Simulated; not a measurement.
# Quasiparticle gap of V2O5 (layers cut from the bulk crystal), part 3 of 3

Wanted: the fundamental gap of V2O5 (layers cut from the bulk crystal) with a many-body correction, and what it costs.

PBEsol, then G0W0 on it, plane waves, PAW. Known limits of the many-body steps: not at the basis limit; coarse mesh for a sheet; no spin polarisation; d states lean on the start.

So far. Step 3 (Bands along the symmetry lines): The gap is indirect, with the least direct gap 0.010 eV higher.

**4. One-shot GW**

Now the one-shot GW correction: screening in the RPA, then the self-energy of the levels asked for. This step takes PAW set soft_1 files.

This step: G0W0 on PBEsol, plane waves, PAW; PAW set soft_1.

The input, input.yaml:

```yaml
crystal:
  lattice:
    - [6.2321272406, 0.0138519239, 0.0]
    - [1.6050157544, 6.2422893518, 0.0]
    - [0.0, 0.0, 32.3]
  atoms:
    - { symbol: O, position: [0.6548563055, 0.8853358069, 0.4299229422] }
    - { symbol: O, position: [0.9652492083, 0.307019585, 0.4410496874] }
    - { symbol: O, position: [0.0088111111, 0.8787485282, 0.4777852016] }
    - { symbol: V, position: [0.7191148331, 0.8830084327, 0.4767225207] }
    - { symbol: V, position: [0.8686038878, 0.3376915269, 0.486295923] }
    - { symbol: O, position: [0.659620787, 0.1868788248, 0.4930962243] }
    - { symbol: O, position: [0.7583868568, 0.6100831308, 0.4948866658] }
    - { symbol: O, position: [0.3379892575, 0.5249390607, 0.5051133342] }
    - { symbol: O, position: [0.4367553273, 0.9481433666, 0.5069037757] }
    - { symbol: V, position: [0.2277722265, 0.7973306645, 0.513704077] }
    - { symbol: V, position: [0.3772612812, 0.2520137588, 0.5232774793] }
    - { symbol: O, position: [0.0875650032, 0.2562736632, 0.5222147984] }
    - { symbol: O, position: [0.131126906, 0.8280026064, 0.5589503126] }
    - { symbol: O, position: [0.4415198088, 0.2496863845, 0.5700770578] }
  periodic: [true, true, false]
kpoints:
  mp_grid: { grid: [4, 4, 1] }
hamiltonian:
  xc: pbesol
  pseudopotentials: { kind: paw, paw: { folder: soft_1 }, xc_functional: pbe }
scf:
  occupations: { method: fixed }
  convergence: { dr2_threshold: 1.0e-10 }
gw:
  n_empty_bands: 1494
  ecut_chi: 65.0
  qp_bands: [v4, c4]
  qp_kpoints: band_edges
  screening: { model: contour_deformation }
```

Launch:

```console
> dft run input.yaml --threads 2 --pin off --max-ram 73728MiB --backend cuda --events-out ev --progress --plain --runs-dir out --devices 1 --max-vram 13GiB
```

Numbers of over 12 decimals in the logs are rounded to 6 here.

Log:

```text
GPUs: using 1 of 1 available (devices: 1).
[...]
GPU FFT provider: cuFFT
GPU libraries: cuBLAS 13.8.2, cuFFT 12.4.0, cuSOLVER 12.3.4
Crystal: 14 atoms, lattice volume = 1255.840 Å³
Basis set: ecut = 420 eV, 24541 PW (Γ)
Bands: 70, of which v1, the nominal top of the filled ones, is band 56 counted from 1 (55 counted from 0)
Symmetry: 2 space group operations
[...]
k-points: 10 of 16
[...]
GPU buffer pool allocated for 437400 grid points (all kernels)
[...]
SCF iter   1: F=—  HF=-17174.218744 eV  |F-HF|=—  |Δ(HF+E_count)|=         —  Δρ=8.64e-2  dr2=9.69e1  ethr=3.10e-3  ⟨swp⟩=6.8  Hψ=2918  notcnv=0  defer=120
[...]
SCF iter  21: F=-17155.859067 eV  HF=-17155.859067 eV  |F-HF|=1.46e-10  |Δ(HF+E_count)|=  2.18e-11  Δρ=6.20e-8  dr2=5.11e-11  ethr=1.00e-12  ⟨swp⟩=14.0  Hψ=3174  notcnv=0
SCF 1 converged in 21 iterations: F = -17155.859067 eV  dr2 = 5.11e-11
[...]
the band table was solved once the SCF had ended and its energy, with any forces and stress, was formed, with the checks that follow a solve (3395 applications of the Hamiltonian). They found nothing against the state; the energy, forces and stress were not computed again (output.eigenvalues in the input reference)
[...]
G₀W₀ screening: q 1/10
[... further progress lines ...]
[...]
SCF converged after 21 iterations
Free energy (F): -17155.859067 eV
[...]
Internal energy: -17155.859067 eV  (E = F + TS)
E sigma→0 (E₀):  -17155.859067 eV
Fermi energy:    -8.878287 eV
[...]
--- Band table (eV; the first three rows and the last of 10) ---
  k-point 0: bands = [... 52 lower, -9.3190, -9.1916, -9.0246, -8.9749, -6.1953, -6.1645, -5.1832, -5.1549, ... 10 higher]
  k-point 1: bands = [... 52 lower, -9.3959, -9.1717, -8.9631, -8.9432, -6.2378, -6.2193, -5.3062, -5.1043, ... 10 higher]
  k-point 2: bands = [... 52 lower, -9.4183, -9.1565, -9.0117, -8.9319, -6.2895, -6.2627, -5.2204, -5.0931, ... 10 higher]
  k-point 9: bands = [... 52 lower, -9.3303, -9.1443, -9.0878, -8.8783, -6.5679, -6.5629, -5.4484, -5.2595, ... 10 higher]
--- G₀W₀: contour deformation, 6 samples at zero and on the imaginary axis and 2 off it, 16 q-points, 1494 empty bands' worth ---
  eigenvalues of the whole cell's RPA ε∞ on this k-mesh (on a slab, of 1 + 4πα/V) = 1.1136, 1.5838, 1.6238; static W/v taken at q = 0 is 0.754204
  gw.qp_kpoints: band_edges: 10 of 10 stored k-points solved, in 1 pass; an edge of the gap read off the rows below is read off those points alone
  `?` marks the rows in doubt; gw_qp.tsv's column doubts and the gw_qp event give each row's grounds
    ik  band        ε_KS         Σx   Σc(E_QP)       V_xc       Z   E_QP_lin       E_QP  E_QP is
     0    53     -9.3190   -25.4424     4.3478   -20.3948  0.6928   -10.0373   -10.0188  root
     0    54     -9.1916   -25.2932     4.2759   -20.2924  0.6959    -9.9356    -9.9165  root
     0    55     -9.0246   -25.3286     4.2569   -20.4147  0.7016    -9.6955    -9.6815  root
     0    56     -8.9749   -25.4508     4.2680   -20.5006  0.6973    -9.6730    -9.6571  root
     0    57     -6.1953   -16.3080    -6.0926   -24.3558  0.7013    -3.9851    -4.2400  root ?
     0    58     -6.1645   -16.0654    -6.0990   -24.1129  0.7006    -3.9530    -4.2160  root ?
     0    59     -5.1832   -17.0622    -5.4294   -24.5557  0.7002    -2.8919    -3.1192  root ?
     0    60     -5.1549   -16.4906    -5.6410   -24.1732  0.6959    -2.9086    -3.1134  root ?
     1    53     -9.3959   -25.2173     4.2263   -20.2875  0.6908   -10.1182   -10.0993  root
     1    54     -9.1717   -25.3512     4.3268   -20.3157  0.6955    -9.8983    -9.8804  root
     1    55     -8.9631   -25.4462     4.2001   -20.5949  0.7009    -9.6281    -9.6143  root
     1    56     -8.9432   -25.4947     4.2486   -20.5862  0.6997    -9.6174    -9.6031  root
     1    57     -6.2378   -15.9872    -6.0981   -24.0442  0.7034    -4.0265    -4.2788  root ?
     1    58     -6.2193   -16.1706    -6.2140   -24.3324  0.7005    -4.0124    -4.2715  root ?
     1    59     -5.3062   -16.3985    -5.4301   -23.8725  0.7052    -3.0563    -3.2623  root ?
     1    60     -5.1043   -16.8220    -5.6592   -24.5426  0.6963    -2.8066    -3.0429  root ?
     2    53     -9.4183   -25.0189     3.9681   -20.4134  0.6960   -10.0698   -10.0558  root
     2    54     -9.1565   -25.3735     4.3147   -20.3613  0.6953    -9.8713    -9.8540  root
     2    55     -9.0117   -25.3531     4.0834   -20.6332  0.7015    -9.6614    -9.6483  root
     2    56     -8.9319   -25.5483     4.3020   -20.5767  0.6979    -9.6167    -9.6016  root
     2    57     -6.2895   -15.8345    -6.4127   -24.2196  0.7005    -4.0599    -4.3171  root ?
     2    58     -6.2627   -16.1665    -5.9728   -24.0879  0.7054    -4.0757    -4.3141  root ?
     2    59     -5.2204   -16.3115    -5.5053   -23.8599  0.7057    -2.9812    -3.1773  root ?
     2    60     -5.0931   -16.5189    -5.5420   -24.0903  0.6972    -2.8256    -3.0638  root ?
     3    53     -9.3762   -25.2443     4.2657   -20.2913  0.6980   -10.0801   -10.0635  root
     3    54     -9.1919   -25.2927     4.2607   -20.3184  0.6958    -9.9239    -9.9056  root
     3    55     -9.0183   -25.3412     4.2475   -20.4457  0.7018    -9.6799    -9.6663  root
     3    56     -8.9453   -25.5545     4.2978   -20.5904  0.6988    -9.6264    -9.6115  root
     3    57     -6.3347   -15.9549    -6.0941   -24.0174  0.7040    -4.1294    -4.3662  root ?
     3    58     -6.2825   -16.2410    -5.9297   -24.1457  0.7062    -4.0725    -4.3075  root ?
     3    59     -5.3535   -16.7315    -5.5655   -24.3564  0.7067    -3.0789    -3.2940  root ?
     3    60     -5.2323   -16.8537    -5.3983   -24.3045  0.7018    -2.9587    -3.1797  root ?
     4    53     -9.2736   -25.3168     4.3439   -20.2560  0.6941   -10.0095    -9.9906  root
     4    54     -9.2277   -25.3651     4.1971   -20.4938  0.6965    -9.9181    -9.9020  root
     4    55     -9.0230   -25.3981     4.2507   -20.4899  0.6988    -9.6951    -9.6806  root
     4    56     -8.9713   -25.3273     4.0825   -20.6142  0.7029    -9.6145    -9.6020  root
     4    57     -6.4116   -15.9812    -5.9843   -23.9515  0.7082    -4.2035    -4.4256  root ?
     4    58     -6.3021   -16.1065    -6.1206   -24.1977  0.7037    -4.0883    -4.3314  root ?
     4    59     -5.3847   -16.5264    -5.5359   -24.1130  0.7068    -3.1174    -3.3340  root ?
     4    60     -5.1782   -16.5351    -5.4523   -24.0231  0.7015    -2.9239    -3.1424  root ?
     5    53     -9.2753   -25.3461     4.2481   -20.4350  0.6978    -9.9535    -9.9383  root
     5    54     -9.2186   -25.2438     4.0407   -20.5670  0.6959    -9.8688    -9.8547  root
     5    55     -9.0435   -25.3521     4.1695   -20.5151  0.6978    -9.7263    -9.7111  root
     5    56     -8.9240   -25.4294     4.1459   -20.6630  0.7025    -9.5568    -9.5446  root
     5    57     -6.4467   -15.9594    -5.9230   -23.8753  0.7113    -4.2402    -4.4537  root ?
     5    58     -6.4101   -15.7984    -6.3157   -24.1071  0.7046    -4.1826    -4.4171  root ?
     5    59     -5.2839   -16.5745    -5.5526   -24.1699  0.7032    -3.0143    -3.2412  root ?
     5    60     -5.1562   -16.3772    -5.5668   -23.9712  0.6999    -2.9038    -3.1289  root ?
     6    53     -9.2954   -25.3206     3.9516   -20.7971  0.7006    -9.8778    -9.8672  root
     6    54     -9.1846   -25.2730     4.2712   -20.3012  0.6960    -9.9026    -9.8852  root
     6    55     -9.0008   -25.3936     4.2167   -20.5184  0.7004    -9.6735    -9.6592  root
     6    56     -8.9229   -25.5667     4.3103   -20.6029  0.6998    -9.5905    -9.5764  root
     6    57     -6.4150   -15.7749    -6.2254   -23.9963  0.7056    -4.1875    -4.4191  root ?
     6    58     -6.3222   -16.1368    -5.9442   -24.0466  0.7076    -4.1314    -4.3566  root ?
     6    59     -5.3416   -16.4842    -5.4036   -23.9409  0.7064    -3.0774    -3.2886  root ?
     6    60     -5.1257   -16.8540    -5.6530   -24.5504  0.6994    -2.8474    -3.0822  root ?
     7    53     -9.3508   -25.2420     4.3425   -20.1612  0.6924   -10.1096   -10.0891  root
     7    54     -9.2512   -25.2526     4.3257   -20.2027  0.6966    -9.9942    -9.9753  root
     7    55     -8.9718   -25.3626     4.2242   -20.4845  0.7002    -9.6397    -9.6257  root
     7    56     -8.9283   -25.6742     4.3287   -20.7059  0.7014    -9.5813    -9.5679  root
     7    57     -6.4873   -15.7908    -6.1100   -23.8994  0.7081    -4.2708    -4.4887  root ?
     7    58     -6.3989   -16.2091    -5.8295   -24.0326  0.7101    -4.1903    -4.4049  root ?
     7    59     -5.4187   -16.7253    -5.5085   -24.2844  0.7077    -3.1560    -3.3682  root ?
     7    60     -5.3494   -16.9151    -5.3503   -24.3460  0.7057    -3.0487    -3.2688  root ?
     8    53     -9.2960   -25.1944     4.3049   -20.1785  0.6954   -10.0255   -10.0069  root
     8    54     -9.1842   -25.4284     4.2220   -20.5247  0.6976    -9.8821    -9.8658  root
     8    55     -9.0150   -25.3883     4.1798   -20.5513  0.6992    -9.6866    -9.6722  root
     8    56     -8.9542   -25.4089     4.1647   -20.6491  0.7044    -9.5602    -9.5492  root
     8    57     -6.5580   -15.7395    -6.1107   -23.8648  0.7103    -4.3311    -4.5433  root ?
     8    58     -6.4379   -16.0722    -5.9209   -23.9853  0.7101    -4.2324    -4.4457  root ?
     8    59     -5.4388   -16.6797    -5.5147   -24.2549  0.7082    -3.1629    -3.3784  root ?
     8    60     -5.2720   -16.5499    -5.3748   -23.9721  0.7040    -3.0069    -3.2246  root ?
     9    53     -9.3303   -25.5599     4.3094   -20.5613  0.6939   -10.0368   -10.0195  root
     9    54     -9.1443   -25.4863     4.3820   -20.4019  0.6968    -9.8642    -9.8466  root
     9    55     -9.0878   -25.2180     4.1392   -20.4073  0.6967    -9.7750    -9.7593  root
     9    56     -8.8783   -25.3679     3.9170   -20.9099  0.7079    -9.4276    -9.4192  root
     9    57     -6.5679   -15.6406    -6.2219   -23.8783  0.7102    -4.3389    -4.5520  root ?
     9    58     -6.5629   -15.8948    -5.9405   -23.8514  0.7135    -4.3398    -4.5469  root ?
     9    59     -5.4484   -16.6448    -5.5604   -24.2727  0.7080    -3.1619    -3.3810  root ?
     9    60     -5.2595   -16.3698    -5.4601   -23.8541  0.7013    -3.0157    -3.2354  root ?
```

Elapsed: 2.7 min, on 1 × NVIDIA H100 80GB HBM3 (shared by 6 runs) with 2 threads of AMD EPYC 7R13 (Zen 3), shared host; peak memory 12 GiB.

Numbers from this step:

```
bands summed                                 : 1550
plane waves in the screening matrix          : 1481
q-points in the mesh                         : 16
G0W0 gap on the mesh                         : 4.867 eV
k of the valence top                         : -0.5, -0.5, 0
k of the conduction bottom                   : -0.5, -0.5, 0
starting gap on the mesh                     : 2.310 eV
Z at the valence top                         : 0.7079
Z at the conduction bottom                   : 0.7102
least direct G0W0 gap on the computed points : 4.867 eV
```

The gap on the mesh goes from 2.31 eV to 4.87 eV, a correction of +2.56 eV. The program marks an edge row as in doubt. Between the two edge states, bare exchange in place of the xc potential would open the gap by 12.70 eV, and correlation takes back 10.14 eV.

Limits: finite bands, cutoff and mesh; coarse mesh for a sheet; no spin polarisation; d states lean on the start. v1 is the top filled band, c1 the lowest empty one. The levels before and after the correction (eV, zero at the valence-band top of each column):

|  | conduction bottom | valence top |
| --- | --- | --- |
| Kohn-Sham | 2.31 | 0.00 |
| G0W0 | 4.87 | 0.00 |

```csv
,level,occupation,energy (eV)
Kohn-Sham,(-0.5 -0.5 0) v4,2,-0.452
Kohn-Sham,(-0.5 -0.5 0) v3,2,-0.266
Kohn-Sham,(-0.5 -0.5 0) v2,2,-0.209
Kohn-Sham,(-0.5 -0.5 0) v1,2,0.000
Kohn-Sham,(-0.5 -0.5 0) c1,0,2.310
Kohn-Sham,(-0.5 -0.5 0) c2,0,2.315
Kohn-Sham,(-0.5 -0.5 0) c3,0,3.430
Kohn-Sham,(-0.5 -0.5 0) c4,0,3.619
G0W0,(-0.5 -0.5 0) v4,2,-0.600
G0W0,(-0.5 -0.5 0) v3,2,-0.427
G0W0,(-0.5 -0.5 0) v2,2,-0.340
G0W0,(-0.5 -0.5 0) v1,2,0.000
G0W0,(-0.5 -0.5 0) c1,0,4.867
G0W0,(-0.5 -0.5 0) c2,0,4.872
G0W0,(-0.5 -0.5 0) c3,0,6.038
G0W0,(-0.5 -0.5 0) c4,0,6.184
```

The parts of the quasiparticle energy at the two band edges (eV; QP = start + Σx + Σc − Vxc):

| run | edge | start | Σx | Σc | Vxc | Z | QP |
| --- | --- | --- | --- | --- | --- | --- | --- |
| G0W0 | valence top | -8.88 | -25.37 | 3.92 | -20.91 | 0.71 | -9.42 |
| G0W0 | conduction bottom | -6.57 | -15.64 | -6.22 | -23.88 | 0.71 | -4.55 |

The mesh misses an edge: the PBEsol gap is 2.31 eV on it and 2.29 eV over path and its own mesh together. Taking the shift of +2.56 eV as rigid gives 4.85 eV for the zone.

**5. Spin-orbit coupling**

Spin-orbit coupling can split or shift the edges; a non-collinear run measures by how much.

This step: DFT, PBEsol with spin-orbit coupling, plane waves, PAW; PAW set soft_1.

input.yaml: that of step 4 with these lines changed.

```diff
@@ -23,13 +23,27 @@
   mp_grid: { grid: [4, 4, 1] }
+  band_path:
+    path:
+      - [0.0, 0.0, 0.0]
+      - [0.5, 0.0, 0.0]
+      - [0.5, 0.5, 0.0]
+      - [0.0, 0.5, 0.0]
+      - [0.5, 0.4, 0.0]
+      - [0.5, 0.45, 0.0]
+    npoints: 1
 hamiltonian:
   xc: pbesol
-  pseudopotentials: { kind: paw, paw: { folder: soft_1 }, xc_functional: pbe }
+  pseudopotentials: { kind: paw_fr, paw: { folder: soft_1 }, xc_functional: pbe }
 scf:
   occupations: { method: fixed }
-  convergence: { dr2_threshold: 1.0e-10 }
-gw:
-  n_empty_bands: 1494
-  ecut_chi: 65.0
-  qp_bands: [v4, c4]
-  qp_kpoints: band_edges
-  screening: { model: contour_deformation }
+  n_extra_bands: 16
+magnetization:
+  noncollinear: true
+  spin_orbit: true
+output:
+  eigenvalues: true
+  forces: true
+  stress: true
+  write_density: true
+  write_potential: true
+  elf: true
+  volumetric_format: npy
```

Log:

```text
[...]
GPUs: using 1 of 1 available (devices: 1).
[...]
non-collinear run that drives no moment, with spin-orbit: no starting moment large enough to seed its density (crystal.atoms[].spin), no starting occupations that ask for one, no magnetisation constraint and no magnetic field, so the semilocal B_xc is pinned to zero
[...]
GPU FFT provider: cuFFT
GPU libraries: cuBLAS 13.8.2, cuFFT 12.4.0, cuSOLVER 12.3.4
Crystal: 14 atoms, lattice volume = 1255.840 Å³
Basis set: ecut = 420 eV, 24541 PW (Γ), exchange–correlation on 90×90×432 points (8 copies of the dense FFT grid, shifted against one another)
Bands: 128, of which v1, the nominal top of the filled ones, is band 112 counted from 1 (111 counted from 0)
Symmetry: 2 space group operations + 2 with time reversal
[...]
k-points: 10 of 16
Projection manifold: j_resolved (fully-relativistic pseudo-atomic orbitals)
[...]
GPU buffer pool allocated for 437400 grid points (all kernels)
[...]
SCF iter   1: F=—  HF=-17174.595394 eV  |F-HF|=—  |Δ(HF+E_count)|=         —  Δρ=8.65e-2  dr2=9.70e1  dr2_m=0.00e0 (ungated)  ethr=3.10e-3  |M|=0.00e0 ∫|m|=0.00e0 μB  |m|>n=0.0e0 m-floor=0.0e0 τ_xc=0.0e0  β_m=0.30  ⟨swp⟩=6.6  Hψ=3233  notcnv=0  defer=120
[...]
spin=Noncollinear: Resta preconditioning applied to the charge; magnetization (m_x, m_y, m_z) channels mix plain (no charge-response kernel on spin).
[...]
Free energy (F): -17156.231361 eV
[...]
Internal energy: -17156.231361 eV  (E = F + TS)
E sigma→0 (E₀):  -17156.231361 eV
Fermi energy:    -8.878184 eV
[...]
--- Forces (eV/Å), atoms counted from 1 ---
  atom   1  O      0.00036268    -0.00051508    -0.01787769
  atom   2  O     -0.00059676     0.00030311    -0.01360539
  atom   3  O     -0.00490114     0.00325753    -0.00549740
  atom   4  V      0.00237419     0.00084867    -0.01184485
  atom   5  V     -0.00476466    -0.00105267    -0.01282117
  atom   6  O     -0.00316390    -0.00141101    -0.00122094
  atom   7  O     -0.00103130     0.00233278    -0.00154006
  atom   8  O      0.00103130    -0.00233278     0.00154006
  atom   9  O      0.00316390     0.00141101     0.00122094
  atom  10  V      0.00476466     0.00105267     0.01282117
  atom  11  V     -0.00237419    -0.00084867     0.01184485
  atom  12  O      0.00490114    -0.00325753     0.00549740
  atom  13  O      0.00059676    -0.00030311     0.01360539
  atom  14  O     -0.00036268     0.00051508     0.01787769
  max |Σ_I F_I| component: 6.94e-18 eV/Å
--- 2D stress c σ (N/m, compression-positive) ---
        0.405629      -0.005686       0.000000
       -0.005686       0.404274       0.000000
        0.000000       0.000000       0.000000
  P = ½ c Tr σ = 0.4050 N/m
--- Band table (eV; the first three rows and the last of 10) ---
  k-point 0: bands = [... 108 lower, -9.0244, -9.0244, -8.9747, -8.9747, -6.1954, -6.1954, -6.1646, -6.1646, ... 12 higher]
  k-point 1: bands = [... 108 lower, -8.9632, -8.9632, -8.9427, -8.9427, -6.2390, -6.2390, -6.2182, -6.2182, ... 12 higher]
  k-point 2: bands = [... 108 lower, -9.0115, -9.0115, -8.9318, -8.9318, -6.2896, -6.2896, -6.2628, -6.2628, ... 12 higher]
  k-point 9: bands = [... 108 lower, -9.0876, -9.0876, -8.8782, -8.8782, -6.5680, -6.5680, -6.5629, -6.5629, ... 12 higher]
[key lines of the parts left out:]
SCF converged after 15 iterations
Magnetization: |M| = 0.0000 μB,  M = (+0.0000, +0.0000, +0.0000) μB
```

Wall time 15 s (1 × NVIDIA H100 80GB HBM3 (shared by 6 runs) with 2 threads); peak memory 2.9 GiB; 19 s of CPU time.

Numbers from this step:

* gap: 2.292 eV
* valence top at: S
* conduction bottom at: k = (0.500, 0.400, 0.000)
* least direct gap: 2.302 eV
* cell height: 32.3 Å
* thickness between outer atoms: 4.527 Å
* ionisation potential (top face): 8.878 eV
* electron affinity (top face): 6.586 eV

The gap is that of PBEsol.

With spin-orbit coupling the PBEsol gap goes from 2.293 eV to 2.292 eV, a change of −0.0003 eV, read at the same corners and edge points and on the mesh. Added to the G0W0 gap, 4.849 eV (4.867 eV on the mesh, less 0.018 eV for edges off it), it gives 4.849 eV.

**6. Outcome**

```yaml
pbesol_gap: 2.29 eV, indirect (only 10 meV under the direct gap)
g0w0_gap_on_the_mesh: 4.87 eV, from k = (-0.500, -0.500, 0.000) to k = (-0.500, -0.500, 0.000)
g0w0_gap_over_the_zone_rigid_shift: 4.85 eV
with_the_spin_orbit_change: 4.85 eV
gw_settings: 4×4×1 mesh, 1494 empty bands, screening to 65 eV, PAW set soft_1 files
known_limits: not at the basis limit; coarse mesh for a sheet; no spin polarisation; d states lean on the start
```

G0W0 changes the gap by +2.56 eV, from 2.31 eV to 4.87 eV on the mesh: the valence edge shifts by −0.54 eV and the conduction edge by +2.02 eV on the run's own scale; in a sheet such absolute shifts are far from their band limit. Z is 0.71 and 0.71 at the edges, as usual for well-defined quasiparticles. The GW step took 2.7 min, about 10 times the 16 s of the PBEsol step. Bands and cutoff are finite, so the gap is not at the basis limit. The miss can reach some tenths of an eV and take either sign; the mesh is an error of its own. The mesh in the plane is coarse for a sheet; gap and any exciton binding can still move on denser ones. The runs have no spin polarisation. For a closed low-spin shell that is the natural state; where a d or f shell is open it is a constraint, and the gap is then not the crystal's own. With d states at the gap, one-shot GW leans hard on its start. The program marks a band-edge row as in doubt, so the gap is less sure than its digits.

[Paths, hosts, dates, memory and timing lines, banners, echoed tables and standing remarks are left out of the program output.]

[Logs are printed without paths, hosts, clocks, repeated set-up lines and the standing remarks that a program may print on its own settings, such as how far it seeks lower states.]

[Runs of the session that timed out or met a known fault of the program may be left out.]

[Cells called generated may have been cut or substituted from an entry of the Crystallography Open Database or the Materials Project.]

[Hosts, paths, dates, database ids (printed as entryN), source tags and the programs' standing remarks are cut or masked in the printed files.]
